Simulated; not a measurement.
## GdCd2: parallel and opposed starts

Aim: find out whether GdCd2 carries moments, and which collinear order costs least.

Main program and level: unnamed code; LDA with U = 4.8 eV on Gd f; plane-wave spin-polarised DFT, collinear, default PAW files, self-consistent single point.

Most raw output is cut from this account.

In doubt: couplings from runs with rigid moments are approximate, which bears on exchange couplings and what follows from them.

## 1. The starting structure

It takes space group P6/mmm (No. 191, hexagonal). Conventional cell: a = 4.965 Å, b = 4.965 Å, c = 3.481 Å, α = 90.00°, β = 90.00°, γ = 120.00°. Nearest to Gd lie 12 Cd at 3.35 Å and 2 Gd at 3.48 Å. Nearest to Cd lie 3 Cd at 2.87 Å and 6 Gd at 3.35 Å. Farther neighbours are not listed.

## 2. Start 1: ferro +

The density is converged from the given moments; the state reached depends on that start.

All moments start parallel, the simplest order.

input.yaml

```yaml
crystal:
  lattice:
    - [4.9646396048, 0.0, 0.0]
    - [-2.4823198024, 4.2995040184, 0.0]
    - [0.0, 0.0, 3.4808024]
  atoms:
    - { symbol: Gd, position: [0.0, 0.0, 0.0], spin: 7.0 }
    - { symbol: Cd, position: [0.66666667, 0.33333333, 0.5] }
    - { symbol: Cd, position: [0.33333333, 0.66666667, 0.5] }
magnetization:
  spin_polarized: true
kpoints:
  mp_grid: { grid: [10, 10, 12] }
hamiltonian:
  xc: lda
  hubbard: { sites: [{ species: Gd, l: f, u_eff: 4.8 }] }
scf:
  occupations: { method: fermi_dirac, width: 0.1 }
  lower_state_search: "off"
checkpoint:
  write: ground.run
  compress: false
  write_wavefunctions: false
  write_every: 100000
```

Run with:

```console
dft run input.yaml --threads 2 --pin off --max-ram 5120MiB --backend cpu --events-out ev --progress --plain --runs-dir out
```

It took 24 s on 2 threads of Arm Neoverse V2, shared host; peak memory 0.7 GiB; 47 s of CPU time.

Site moment by atom:

```
atom  site moment (μB)
 Gd1              7.28
 Cd2              0.01
 Cd3              0.01
```

The run ends ferromagnetic, with moments up to 7.28 μB.

## 3. Order 2, typed as antiferro q=(0,1/2,0) +−

Wavevectors q are in fractions of the reciprocal vectors of the first cell as typed.

Opposed moments come next; the k mesh has the same density, so that energies compare.

The cell is doubled to 6 atoms to hold this order.

input.yaml, the sections that differ from step 2:

```yaml
crystal:
  lattice:
    - [4.9646396048, 0.0, 0.0]
    - [-4.9646396048, 8.5990080368, 0.0]
    - [0.0, 0.0, 3.4808024]
  atoms:
    - { symbol: Gd, position: [0.0, 0.0, 0.0], spin: 7.0 }
    - { symbol: Gd, position: [0.0, 0.5, 0.0], spin: -7.0 }
    - { symbol: Cd, position: [0.66666667, 0.166666665, 0.5] }
    - { symbol: Cd, position: [0.66666667, 0.666666665, 0.5] }
    - { symbol: Cd, position: [0.33333333, 0.333333335, 0.5] }
    - { symbol: Cd, position: [0.33333333, 0.833333335, 0.5] }
kpoints:
  mp_grid: { grid: [10, 5, 12] }
# magnetization, hamiltonian, scf, checkpoint: as in step 2
```

Run time: 86 s. Hardware: 2 threads; peak memory 2.1 GiB; 2.7 min of CPU time.

Site moment by atom:

```
atom  site moment (μB)
 Gd1              7.26
 Gd2             -7.26
 Cd3              0.00
 Cd4              0.00
 Cd5              0.00
 Cd6              0.00
```

The run ends antiferromagnetic, with moments up to 7.26 μB, 2.17 meV an atom above the first run in free energy.

## 4. Start 3: antiferro q=(0,1/2,1/2) +−

The cell is doubled to 6 atoms to hold this order.

This run holds the same structure in another cell (c 3.481 → 6.063 Å, α 90.0 → 35.0°, β 90.0 → 114.2°).

input.yaml, the sections that differ from step 3:

```yaml
crystal:
  lattice:
    - [4.9646396048, 0.0, 0.0]
    - [-4.9646396048, 8.5990080368, 0.0]
    - [-2.4823198024, 4.2995040184, 3.4808024]
  atoms:
    - { symbol: Gd, position: [0.0, 0.0, 0.0], spin: 7.0 }
    - { symbol: Gd, position: [0.0, 0.5, 0.0], spin: -7.0 }
    - { symbol: Cd, position: [0.66666667, 0.916666665, 0.5] }
    - { symbol: Cd, position: [0.66666667, 0.416666665, 0.5] }
    - { symbol: Cd, position: [0.33333333, 0.083333335, 0.5] }
    - { symbol: Cd, position: [0.33333333, 0.583333335, 0.5] }
kpoints:
  mp_grid: { grid: [11, 11, 11] }
# magnetization, hamiltonian, scf, checkpoint: as in step 3
```

The job ended after 1.7 min (2 threads; peak memory 3.2 GiB).

Site moment by atom:

```
atom  site moment (μB)
 Gd1              7.19
 Gd2             -7.19
 Cd3              0.00
 Cd4              0.00
 Cd5              0.00
 Cd6              0.00
```

The run ends antiferromagnetic, with moments up to 7.19 μB, 8.49 meV an atom above the first run in free energy.

## 5. Start 4: antiferro q=(0,0,1/2) +−

This order needs a doubled cell of 6 atoms.

This run holds the same structure in another cell (b 9.929 → 4.965 Å, c 6.063 → 6.962 Å, α 35.0 → 90.0°, β 114.2 → 90.0°).

input.yaml, the sections that differ from step 4:

```yaml
crystal:
  lattice:
    - [4.9646396048, 0.0, 0.0]
    - [-2.4823198024, 4.2995040184, 0.0]
    - [0.0, 0.0, 6.9616048]
  atoms:
    - { symbol: Gd, position: [0.0, 0.0, 0.0], spin: 7.0 }
    - { symbol: Gd, position: [0.0, 0.0, 0.5], spin: -7.0 }
    - { symbol: Cd, position: [0.66666667, 0.33333333, 0.25] }
    - { symbol: Cd, position: [0.66666667, 0.33333333, 0.75] }
    - { symbol: Cd, position: [0.33333333, 0.66666667, 0.25] }
    - { symbol: Cd, position: [0.33333333, 0.66666667, 0.75] }
kpoints:
  mp_grid: { grid: [10, 10, 6] }
# magnetization, hamiltonian, scf, checkpoint: as in step 4
```

Run time: 34 s. Hardware: 2 threads; peak memory 1.2 GiB.

The run ends antiferromagnetic, with moments up to 7.17 μB, 10.5 meV an atom above the first run in free energy.

## 6. Ranking

Lowest of the starts tried; no proof of the ground state. Ranking, by row:

```
               typed order        final state  order kept  energy over the lowest (meV an atom)  energy (meV a magnetic atom)  largest moment (μB)  net moment (μB a cell)  atoms
                   ferro +      ferromagnetic         yes                                     0                             0                7.278                   7.562      3
  antiferro q=(0,1/2,0) +-  antiferromagnetic         yes                                 2.168                         6.505                7.265                       0      6
antiferro q=(0,1/2,1/2) +-  antiferromagnetic         yes                                 8.488                         25.46                7.187                       0      6
  antiferro q=(0,0,1/2) +-  antiferromagnetic         yes                                 10.46                         31.39                7.169                       0      6
```

## 7. Check by the couplings

Couplings from a run on the lowest state (rigid moments), the nearest shells, then any above a tenth of the largest J:

```
 pair  distance (Å)  mean J (meV)  range within the shell (meV)
Gd–Gd          3.48          9.32                             0
Gd–Gd          4.96         0.353                             0
Gd–Gd          6.06         0.325                             0
Gd–Gd          6.96        -0.909                             0
Gd–Gd          8.55      -0.00224                             0
Gd–Gd          8.60        -0.323                             0
Gd–Gd          9.28        0.0435                             0
Gd–Gd          9.93        -0.142                             0
```

With E = −Σ J e·e over ordered pairs, summed pair by pair out to 11.06 Å, the orders cost (meV a magnetic atom):

```
               typed order  self-consistent  from the couplings
                   ferro +              0.0                 0.0
  antiferro q=(0,1/2,0) +-              6.5                 6.8
antiferro q=(0,1/2,1/2) +-             25.5                38.0
  antiferro q=(0,0,1/2) +-             31.4                43.1
```

## 8. Summary of results

```yaml
lowest_state_found: ferromagnetic (typed ferro +)
largest_site_moment_in_that_state: 7.28 μB
net_moment_a_cell_in_that_state: 7.56 μB
next_state: antiferromagnetic, 6.50 meV a magnetic atom higher
```

What this shows: Of the runs that finished, the ferromagnetic state from the start «ferro +» lies lowest, with moments up to 7.28 μB, 6.5 meV a magnetic atom below the next, an antiferromagnetic state. The moments on Gd change by no more than 2 % between the orders, so they keep their size. The couplings rank the orders as the self-consistent runs do; the largest miss is 12.6 meV, on an order at 25.5 meV.

To bear in mind: The k meshes of the cells are not all equivalent, which blurs small differences. Only free energies at a smearing of 0.1 eV are compared; with states at the Fermi level the differences shift at zero width. Only 4 distinct end states were reached, which is no proof of the ground state: further patterns and wavevectors are not in the ranking. The cell is a computed entry of a database, at its computed volume; whether it is the phase that this substance takes at low temperature was not checked, so the results belong to this structure alone. The program's own search for lower states was off in the run that this rests on. The 4f shell is half filled, so it carries no orbital moment to first order.

[Logs and program files are shortened in this print: banners, set-up blocks, solver, clock and traceback lines can be left out without a mark of their own.]

[Logs are printed without paths, hosts, clocks, repeated set-up lines and the standing remarks that a program may print on its own settings, such as how far it seeks lower states.]

[Hosts, paths, dates, database ids (printed as entryN), source tags and the programs' standing remarks are cut or masked in the printed files.]

[Where a cell is said to come from a database of computed structures, the database is the Materials Project.]
